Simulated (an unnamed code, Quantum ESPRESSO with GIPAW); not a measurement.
# Assigning the 29Si lines of SiO2

The values are calculated: DFT, PBEsol, plane-wave PAW (pslibrary 1.0.0 recipes), scalar-relativistic, GIPAW shieldings (Quantum ESPRESSO with GIPAW, a patched development version). Shieldings are without the macroscopic shape term, which is common to all sites.

```xyz
18
Lattice="5.2383 0.0000 0.0000 0.0000 7.4406 0.0000 0.0000 0.0000 8.1229" Properties=species:S:1:pos:R:3 pbc="T T T"
Si    3.9287    3.7203    4.9823
Si    1.3096    3.7203    3.1405
Si    1.3096    5.8632    0.8525
Si    3.9287    1.5774    7.2704
Si    3.9287    5.8632    7.2704
Si    1.3096    1.5774    0.8525
O     0.0000    3.7203    4.0614
O     2.6191    3.7203    4.0614
O     1.3096    5.0622    2.2442
O     3.9287    2.3784    5.8786
O     3.9287    5.0622    5.8786
O     1.3096    2.3784    2.2442
O     3.9287    0.0000    6.9271
O     1.3096    0.0000    1.1958
O     2.6191    1.9822    0.0000
O     0.0000    5.4584    0.0000
O     2.6191    5.4584    0.0000
O     0.0000    1.9822    0.0000
```

The cell is a computed entry of the Materials Project; it need not be the form that is stable at ambient conditions. The coordinates shown are those after relaxation (atoms relaxed).

The Si sites:

| site | atom no. | atoms in cell | site symmetry | surroundings | bonds (Å) |
| --- | --- | --- | --- | --- | --- |
| Si(1) | 1 | 2 | mm2 | SiO4, Q4 | 1.60 to 1.61 |
| Si(2) | 3 | 4 | m | SiO4, Q4 | 1.61 to 1.61 |

The lines to be assigned:

| line | σ_iso (ppm) | relative area | span (ppm) | skew |
| --- | --- | --- | --- | --- |
| A | 446.8 | 1 | 9.2 | 0.49 |
| B | 439.4 | 2 | 14.2 | 0.68 |

Simulated spectrum: 29Si static powder, 7.05 T (59.7 MHz), lines broadened by 0.8 ppm; the axis counts ppm from the isotropic position of the most shielded site, as −Δσ; rigid lattice, with dipolar and J couplings left out.

offset (ppm), intensity and a bar:
```
     16.8       0.00 
     16.0       0.00 
     15.2       0.00 
     14.4       0.01 
     13.6       0.03 #
     12.8       0.35 ##########
     12.0       0.66 ####################
     11.2       0.83 #########################
     10.6       1.00 ##############################
     10.4       0.97 #############################
      9.6       0.69 #####################
      8.9       0.57 #################
      8.1       0.49 ###############
      7.3       0.44 #############
      6.4       0.41 ############
      5.7       0.38 ###########
      4.9       0.36 ###########
      4.1       0.44 #############
      3.3       0.67 ####################
      2.5       0.75 #######################
      1.7       0.90 ###########################
      1.5       0.92 ############################
      1.0       0.81 ########################
      0.2       0.66 ####################
     -0.6       0.58 #################
     -1.5       0.39 ############
     -2.2       0.28 ########
     -3.0       0.25 #######
     -3.8       0.23 #######
     -4.6       0.21 ######
     -5.4       0.10 ###
     -6.2       0.01 
     -6.9       0.00 
     -7.7       0.00 
     -8.5       0.00 
     -9.3       0.00
```

Most prominent maxima (ppm: height): 10.6: 1.00, 1.5: 0.92.

**Question.** Which site gives which line?

By the calculation: A is Si(1) (SiO4, Q4); B is Si(2) (SiO4, Q4). The areas settle A and B, whose multiplicities are unique.

Measured cost of this study's runs, whether or not they are used above (PBEsol, SiO2, 18 atoms, k-mesh 3×2×2, cutoff 55 Ry), all on 4 MPI ranks of Arm Neoverse V1, shared host:

| program | run | wall time |
| --- | --- | --- |
| Quantum ESPRESSO's pw.x | SCF | 2.1 min |
| Quantum ESPRESSO's gipaw.x | NMR shieldings | 6 min |

Each time is that of one step. Some steps read the files of earlier runs, which need not all be listed here.

[Banner, clock, file and message-heading lines were taken out of the pw.x and gipaw.x logs.]

[Logs are printed without paths, hosts, clocks, repeated set-up lines and the standing remarks that a program may print on its own settings, such as how far it seeks lower states.]

[Hosts, paths, dates, database ids (printed as entryN), source tags and the programs' standing remarks are cut or masked in the printed files.]

[This study's Quantum ESPRESSO runs used a patched development version (8.0dev).]
